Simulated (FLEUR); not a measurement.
**Magnetic state of NdSbTe from several starts**

A self-consistent run ends on one state, which hangs on the start. Several orders of NdSbTe are started in FLEUR and their energies compared.

Main program and level: FLEUR MaX-R8.1; PBE with U = 6 eV on Nd f; all-electron FLAPW, Dirac cores, scalar-relativistic bands.

### 1. The starting structure

It takes space group P4/nmm (No. 129, tetragonal). Conventional cell: a = 4.343 Å, b = 4.343 Å, c = 9.599 Å, α = 90.00°, β = 90.00°, γ = 90.00°. Nd has 5 Te at 3.22 to 3.36 Å and 4 Sb at 3.42 Å nearest. Nearest to Sb lie 4 Sb at 3.07 Å and 4 Nd at 3.42 Å. Nearest to Te lie 5 Nd at 3.22 to 3.36 Å. Farther neighbours and most contacts between anions are not listed.

As a file:

```cif
data_structure
_symmetry_space_group_name_H-M 'P4/nmm:1'
_symmetry_Int_Tables_number 129
_cell_length_a 4.3426
_cell_length_b 4.3426
_cell_length_c 9.5988
_cell_angle_alpha 90.000
_cell_angle_beta 90.000
_cell_angle_gamma 90.000
_cell_volume 181.01
loop_
_atom_site_label
_atom_site_type_symbol
_atom_site_symmetry_multiplicity
_atom_site_Wyckoff_symbol
_atom_site_fract_x
_atom_site_fract_y
_atom_site_fract_z
_atom_site_occupancy
Nd1 Nd 2 c 0.00000 0.50000 0.72528 1
Sb1 Sb 2 a 0.00000 0.00000 0.00000 1
Te1 Te 2 c 0.00000 0.50000 0.37531 1
```

The cell comes from a database of computed structures and need not be the stable phase.

### 2. Run 1 (ferro ++)

The parallel start comes first: it shows whether parallel moments hold. The U counters the self-interaction that shrinks the moments of a localised shell.

The file n_mmp_mat seeds the f occupations with whole cubic orbitals by Hund's first rule, so that the U acts from the first pass. inpgen writes inp.xml from crystal.txt; cutoffs, mixing, functional, smearing and local orbitals are then set in the file. The k list default-1 (kpts.xml, not shown) is a Γ-centred 6×6×4 mesh; where the ranks do not divide the number of points, some are split in two of half the weight.

inp.xml reads:

```
<?xml version="1.0" encoding="UTF-8" standalone="no"?>
<fleurInput fleurInputVersion="0.39">
   <comment>
      NdSbTe
   </comment>
   <calculationSetup>
      <cutoffs Kmax="3.6" Gmax="10.8" GmaxXC="10.8" numbands="0"/>
      <scfLoop itmax="120" minDistance="0.0001" maxIterBroyd="15" imix="Anderson" alpha="0.05" precondParam="0.0" spinf="2.0" sdNocoIR="T"/>
      <coreElectrons ctail="T" frcor="F" kcrel="0" coretail_lmax="0"/>
      <xcFunctional name="pbe" relativisticCorrections="F"/>
      <magnetism jspins="2"/>
      <soc l_soc="F" theta="0.0" phi="0.0" spav="F"/>
      <expertModes spex="0" secvar="F"/>
      <geometryOptimization l_f="F" forcealpha="1.0" forcemix="BFGS" epsdisp="0.00001" epsforce="0.00001"/>
      <ldaU l_linMix="F" mixParam="0.05" spinf="1.0"/>
   </calculationSetup>
   <cell>
      <bzIntegration valenceElectrons="90.0" mode="hist" fermiSmearingEnergy="0.00183747">
         <kPointListSelection listName="default-1"/>
         <xi:include xmlns:xi="http://www.w3.org/2001/XInclude" href="kpts.xml"> </xi:include>
      </bzIntegration>
      <xi:include xmlns:xi="http://www.w3.org/2001/XInclude" href="sym.xml"> </xi:include>
      <bulkLattice scale="1.0">
         <bravaisMatrix>
            <row-1>    8.2062505725266153     0.0000000000000000     0.0000000000000000</row-1>
            <row-2>    0.0000000000000000     8.2062505725266153     0.0000000000000000</row-2>
            <row-3>    0.0000000000000000     0.0000000000000000    18.1390392898619908</row-3>
         </bravaisMatrix>
      </bulkLattice>
   </cell>
   <atomSpecies>
      <species name="Neodymium 3.000" element="Nd" atomicNumber="60">
         <mtSphere radius="2.8" gridPoints="925" logIncrement="0.014"/>
         <atomicCutoffs lmax="10" lnonsphr="8"/>
         <electronConfig flipSpins="F">
            <coreConfig>(1s1/2) (2s1/2) (2p1/2) (2p3/2) (3s1/2) (3p1/2) (3p3/2) (4s1/2) (3d3/2) (3d5/2) (4p1/2) (4p3/2) (4d3/2) (4d5/2)</coreConfig>
            <valenceConfig>(5s1/2) (5p1/2) (5p3/2) (6s1/2) (4f5/2) (4f7/2)</valenceConfig>
            <stateOccupation state="(4f5/2)" spinUp="1.2142857142857" spinDown="0.5"/>
            <stateOccupation state="(4f7/2)" spinUp="2.2857142857143" spinDown="0.0"/>
         </electronConfig>
         <energyParameters s="6" p="6" d="5" f="4"/>
         <ldaU l="3" U="6.0" J="0.0" l_amf="F"/>
         <lo type="SCLO" l="0" n="5" eDeriv="0"/>
         <lo type="SCLO" l="1" n="5" eDeriv="0"/>
      </species>
      <species name="Antimony (Sb)" element="Sb" atomicNumber="51">
         <mtSphere radius="2.8" gridPoints="925" logIncrement="0.014"/>
         <atomicCutoffs lmax="10" lnonsphr="8"/>
         <electronConfig flipSpins="F">
            <coreConfig>(1s1/2) (2s1/2) (2p1/2) (2p3/2) (3s1/2) (3p1/2) (3p3/2) (4s1/2) (3d3/2) (3d5/2) (4p1/2) (4p3/2)</coreConfig>
            <valenceConfig>(5s1/2) (4d3/2) (4d5/2) (5p1/2) (5p3/2)</valenceConfig>
            <stateOccupation state="(5p1/2)" spinUp="0.500000" spinDown="0.500000"/>
            <stateOccupation state="(5p3/2)" spinUp="1.000000" spinDown="1.000000"/>
         </electronConfig>
         <energyParameters s="5" p="5" d="5" f="4"/>
         <lo type="SCLO" l="2" n="4" eDeriv="0"/>
      </species>
      <species name="Tellurium (Te)" element="Te" atomicNumber="52">
         <mtSphere radius="2.8" gridPoints="925" logIncrement="0.014"/>
         <atomicCutoffs lmax="10" lnonsphr="8"/>
         <electronConfig flipSpins="F">
            <coreConfig>(1s1/2) (2s1/2) (2p1/2) (2p3/2) (3s1/2) (3p1/2) (3p3/2) (4s1/2) (3d3/2) (3d5/2) (4p1/2) (4p3/2)</coreConfig>
            <valenceConfig>(5s1/2) (4d3/2) (4d5/2) (5p1/2) (5p3/2)</valenceConfig>
            <stateOccupation state="(5p1/2)" spinUp="0.666667" spinDown="0.666667"/>
            <stateOccupation state="(5p3/2)" spinUp="1.333333" spinDown="1.333333"/>
         </electronConfig>
         <energyParameters s="5" p="5" d="5" f="4"/>
         <lo type="SCLO" l="2" n="4" eDeriv="0"/>
      </species>
   </atomSpecies>
   <atomGroups>
      <atomGroup species="Neodymium 3.000">
         <relPos label="                   1">-1.000/4.000 1.000/4.000 -.2747212500</relPos>
         <relPos label="                   2">1.000/4.000 -1.000/4.000 .2747212500</relPos>
         <force calculate="T" relaxXYZ="TTT"/>
      </atomGroup>
      <atomGroup species="Antimony (Sb)">
         <relPos label="                   3">-1.000/4.000 -1.000/4.000 .0000000000</relPos>
         <relPos label="                   4">1.000/4.000 1.000/4.000 .0000000000</relPos>
         <force calculate="T" relaxXYZ="TTT"/>
      </atomGroup>
      <atomGroup species="Tellurium (Te)">
         <relPos label="                   5">-1.000/4.000 1.000/4.000 .3753102700</relPos>
         <relPos label="                   6">1.000/4.000 -1.000/4.000 -.3753102700</relPos>
         <force calculate="T" relaxXYZ="TTT"/>
      </atomGroup>
   </atomGroups>
   <output dos="F" band="F" slice="F">
      <bandDOS minEnergy="-.5*Htr" maxEnergy="0.5*Htr" sigma="0.015" storeEVData="T"/>
      <plotting iplot="0" polar="F">
         <plot TwoD="T" vec1="  1.0  0.0  0.0" vec2="  0.0  1.0  0.0" vec3="  0.0  0.0  1.0" zero="  0.0  0.0  0.0" file="plot"/>
      </plotting>
      <moessbauerParams electricFieldGradient="F" isomerShift="F" coreHyperfine="F" valenceHyperfine="F"/>
   </output>
</fleurInput>
```

crystal.txt reads:

```
NdSbTe
&input film=F cartesian=F /
4.34256079000  0.00000000000  0.00000000000
0.00000000000  4.34256079000  0.00000000000
0.00000000000  0.00000000000  9.59876622000
1.8897261246
1.0 1.0 1.0

6
60 0.00000000000  0.50000000000  0.72527875000 : 3.000
60 0.50000000000  0.00000000000  0.27472125000 : 3.000
51 0.00000000000  0.00000000000  0.00000000000
51 0.50000000000  0.50000000000  0.00000000000
52 0.00000000000  0.50000000000  0.37531027000
52 0.50000000000  0.00000000000  0.62468973000

&kpt div1=6 div2=6 div3=4 gamma=T /
```

Launch:

```
> OMP_NUM_THREADS=1 inpgen -f crystal.txt > inpgen.log  # inp.xml is then edited as shown
> OMP_NUM_THREADS=1 mpirun -n 4 fleur_MPI > fleur.log
```

Output:

```text
Welcome to FLEUR        (www.flapw.de)
      MaX-Release 8.1          (www.max-centre.eu)

 ========== k-point set info ==========
 Selected k-point list: default-1
 k-point list type: mesh
 0 x 0 x 0
 Number of k points: 32

 ------------Calculation Setup---------------------------
 Number of MPI-tasks      :            4
 Number of PE/node        :            4
 Number of OMP-threads    :            1
 k-points in parallel     :            4
 pe's per k-point         :            1
 No of k-point loops      :            8
 Eigenvalue solver        :       lapack
 Number of basis functions:         1037
 Approximate size of matrices (H+S) per k-point:         0.016 GB
 --------------------------------------------------------
 Iteration:     1   Distance:      25.44990980 me/bohr^3
 Iteration:     2   Distance:      23.39607463 me/bohr^3
 Iteration:     3   Distance:      21.76324374 me/bohr^3
 Iteration:     4   Distance:      64.39299595 me/bohr^3
 Iteration:     5   Distance:      63.07721818 me/bohr^3
 Iteration:     6   Distance:      63.10637580 me/bohr^3
 Iteration:     7   Distance:      11.88051531 me/bohr^3
 Iteration:     8   Distance:      12.35778094 me/bohr^3
 Iteration:     9   Distance:       8.69936153 me/bohr^3
 Iteration:    10   Distance:       6.69298488 me/bohr^3
[... 13 iterations left out ...]
 Iteration:    24   Distance:       0.00996175 me/bohr^3
 Iteration:    25   Distance:       0.00504615 me/bohr^3
 Iteration:    26   Distance:       0.00259269 me/bohr^3
 Iteration:    27   Distance:       0.00292803 me/bohr^3
 Iteration:    28   Distance:       0.00217322 me/bohr^3
 Iteration:    29   Distance:       0.00037134 me/bohr^3
 Iteration:    30   Distance:       0.00035327 me/bohr^3
 Iteration:    31   Distance:       0.00024551 me/bohr^3
 Iteration:    32   Distance:       0.00015344 me/bohr^3
 Iteration:    33   Distance:       0.00006473 me/bohr^3

 ********************************************************************
 Run finished successfully
 Stop message:
   all done
 ********************************************************************

--- out.xml (last complete iteration) ---
<iteration numberForCurrentRun="   33" overallNumber="   33">
         [... left out ...]
         <bandgap value="0.0400443802" units="eV"/>
         <sumValenceSingleParticleEnergies value="-40.5055810216" units="Htr"/>
         <FermiEnergy value="0.2933916165" units="Htr"/>
         <valenceDensity>
            <mtCharges spin="1">
               <mtCharge atomType="1" total="7.3740448" s="1.0414079" p="2.9180348" d="0.4090197" f="3.0035439"/>
               <mtCharge atomType="2" total="6.7697579" s="0.7595495" p="0.9630584" d="5.0346312" f="0.0104141"/>
               <mtCharge atomType="3" total="7.2982247" s="0.8139312" p="1.4596009" d="5.0174197" f="0.0057433"/>
            </mtCharges>
            <mtCharges spin="2">
               <mtCharge atomType="1" total="4.3393201" s="1.0371521" p="2.9046916" d="0.3558132" f="0.0396061"/>
               <mtCharge atomType="2" total="6.7920202" s="0.7609841" p="0.9841930" d="5.0343759" f="0.0103866"/>
               <mtCharge atomType="3" total="7.3367664" s="0.8159635" p="1.4985423" d="5.0158003" f="0.0051671"/>
            </mtCharges>
            <spinDependentCharge spin="1" total="48.0035934" interstitial="5.1195385" mtSpheres="42.8840549"/>
            <spinDependentCharge spin="2" total="41.9964066" interstitial="5.0601930" mtSpheres="36.9362136"/>
            <totalCharge value="90.0000000000"/>
         </valenceDensity>
         [... left out ...]
         <allElectronCharges>
            <spinDependentCharge spin="1" total="166.0035934" interstitial="5.1199936" mtSpheres="160.8835998"/>
            <spinDependentCharge spin="2" total="159.9964065" interstitial="5.0606532" mtSpheres="154.9357533"/>
            <totalCharge value="325.9999999362"/>
         </allElectronCharges>
         <magneticMomentsInMTSpheres units="muBohr">
            <globalMagMoment atomType="1" vec="0.00000   0.00000   3.03473"/>
            <localMagMoment atomType="1" vec="0.00000   0.00000   3.03473"/>
            <globalMagMoment atomType="2" vec="0.00000   0.00000  -0.02226"/>
            <localMagMoment atomType="2" vec="0.00000   0.00000  -0.02226"/>
            <globalMagMoment atomType="3" vec="0.00000   0.00000  -0.03854"/>
            <localMagMoment atomType="3" vec="0.00000   0.00000  -0.03854"/>
         </magneticMomentsInMTSpheres>
         <moessbauerParams unitsHFF="kG" unitsIS="e/bohr^3" unitsEFG="Htr/bohr^2">
         </moessbauerParams>
         <totalEnergy value="   -45821.4418317953" units="Htr">
            <sumOfEigenvalues value="   -27977.4899848205">
               <coreElectrons value="-27936.9844037989"/>
               <valenceElectrons value="-40.5055810216"/>
            </sumOfEigenvalues>
            <densityCoulombPotentialIntegral value="-75319.8632342424"/>
            <densityEffectivePotentialIntegral value="-76808.7554586419"/>
            <chargeDenXCDenIntegral value="-1140.2888025547"/>
            <FockExchangeEnergyValence value="0.0000000000"/>
            <FockExchangeEnergyCore value="0.0000000000"/>
            <atomTypeDependentContributions atomType="1">
               <electronNucleiInteractionDifferentMTs value="23485.5847942099"/>
               <MadelungTerm value="-62.3971413608"/>
            </atomTypeDependentContributions>
            <atomTypeDependentContributions atomType="2">
               <electronNucleiInteractionDifferentMTs value="15726.4595670914"/>
               <MadelungTerm value="-41.2819746630"/>
            </atomTypeDependentContributions>
            <atomTypeDependentContributions atomType="3">
               <electronNucleiInteractionDifferentMTs value="16495.0027621723"/>
               <MadelungTerm value="-42.4098753465"/>
            </atomTypeDependentContributions>
            <dftUCorrection value="-0.6492289030"/>
            <tkbTimesEntropy value="0.0002721510"/>
            <freeEnergy value="-45821.4421039463"/>
            <extrapolationTo0K value="-45821.4419678708"/>
         </totalEnergy>
         <ldaUDensityMatrix>
            <densityMatrixFor spin="1" atomType="1" uIndex="1" l="3" U="6.00000000" J="0.00000000">
               (+0.37412,+0.00000) (+0.00000,+0.00000) (+0.00000,+0.00000) (+0.00000,+0.00000) (-0.47677,+0.00000) (+0.00000,+0.00000) (+0.00000,+0.00000)
               (+0.00000,+0.00000) (+0.49845,+0.00000) (+0.00000,+0.00000) (+0.00000,+0.00000) (+0.00000,+0.00000) (+0.49126,+0.00000) (+0.00000,+0.00000)
               (+0.00000,+0.00000) (+0.00000,+0.00000) (+0.62258,+0.00000) (+0.00000,+0.00000) (+0.00000,+0.00000) (+0.00000,+0.00000) (-0.47677,+0.00000)
               (+0.00000,+0.00000) (+0.00000,+0.00000) (+0.00000,+0.00000) (+0.01323,+0.00000) (+0.00000,+0.00000) (+0.00000,+0.00000) (+0.00000,+0.00000)
               (-0.47677,+0.00000) (+0.00000,+0.00000) (+0.00000,+0.00000) (+0.00000,+0.00000) (+0.62258,+0.00000) (+0.00000,+0.00000) (+0.00000,+0.00000)
               (+0.00000,+0.00000) (+0.49126,+0.00000) (+0.00000,+0.00000) (+0.00000,+0.00000) (+0.00000,+0.00000) (+0.49845,+0.00000) (+0.00000,+0.00000)
               (+0.00000,+0.00000) (+0.00000,+0.00000) (-0.47677,+0.00000) (+0.00000,+0.00000) (+0.00000,+0.00000) (+0.00000,+0.00000) (+0.37412,+0.00000)
            </densityMatrixFor>
            <densityMatrixFor spin="2" atomType="1" uIndex="1" l="3" U="6.00000000" J="0.00000000">
               (+0.00592,+0.00000) (+0.00000,+0.00000) (+0.00000,+0.00000) (+0.00000,+0.00000) (-0.00238,+0.00000) (+0.00000,+0.00000) (+0.00000,+0.00000)
               (+0.00000,+0.00000) (+0.00493,+0.00000) (+0.00000,+0.00000) (+0.00000,+0.00000) (+0.00000,+0.00000) (-0.00062,+0.00000) (+0.00000,+0.00000)
               (+0.00000,+0.00000) (+0.00000,+0.00000) (+0.00542,+0.00000) (+0.00000,+0.00000) (+0.00000,+0.00000) (+0.00000,+0.00000) (-0.00238,+0.00000)
               (+0.00000,+0.00000) (+0.00000,+0.00000) (+0.00000,+0.00000) (+0.00707,+0.00000) (+0.00000,+0.00000) (+0.00000,+0.00000) (+0.00000,+0.00000)
               (-0.00238,+0.00000) (+0.00000,+0.00000) (+0.00000,+0.00000) (+0.00000,+0.00000) (+0.00542,+0.00000) (+0.00000,+0.00000) (+0.00000,+0.00000)
               (+0.00000,+0.00000) (-0.00062,+0.00000) (+0.00000,+0.00000) (+0.00000,+0.00000) (+0.00000,+0.00000) (+0.00493,+0.00000) (+0.00000,+0.00000)
               (+0.00000,+0.00000) (+0.00000,+0.00000) (-0.00238,+0.00000) (+0.00000,+0.00000) (+0.00000,+0.00000) (+0.00000,+0.00000) (+0.00592,+0.00000)
            </densityMatrixFor>
         </ldaUDensityMatrix>
         <ldaUDensityMatrixConvergence>
            <distance spin="1" distance="0.000004"/>
            <distance spin="2" distance="0.000000"/>
         </ldaUDensityMatrixConvergence>
         <densityConvergence units="me/bohr^3">
            <chargeDensity spin="1" distance="0.0000516320"/>
            <chargeDensity spin="2" distance="0.0000309649"/>
            <overallChargeDensity distance="0.0000647296"/>
            <spinDensity distance="0.0000553123"/>
         </densityConvergence>
      </iteration>
```

It took 5.2 min on 4 MPI ranks of Arm Neoverse V1, shared host; peak memory 0.53 GiB; 21 min of CPU time.

Spin moment in the muffin-tin sphere by atom:

| atom | spin moment in the muffin-tin sphere (μB) |
| --- | --- |
| Nd1 | 3.03 |
| Nd2 | 3.03 |
| Sb3 | -0.02 |
| Sb4 | -0.02 |
| Te5 | -0.04 |
| Te6 | -0.04 |

This step gave:

```yaml
free_energy: -1246864.9594 eV
program_s_band_gap_on_this_mesh_in_a_metal_only_a_level_spacing: 0.04004 eV
magnetization: 6.007 μB
final_state: ferromagnetic
```

After 33 cycles the largest moment stands at 3.03 μB.

(Continued in part 2 of 3.)

[Logs and program files are shortened in this print: banners, set-up blocks, solver, clock and traceback lines can be left out without a mark of their own.]

[Logs are printed without paths, hosts, clocks, repeated set-up lines and the standing remarks that a program may print on its own settings, such as how far it seeks lower states.]

[Hosts, paths, dates, database ids (printed as entryN), source tags and the programs' standing remarks are cut or masked in the printed files.]

[Where a cell is said to come from a database of computed structures, the database is the Materials Project.]
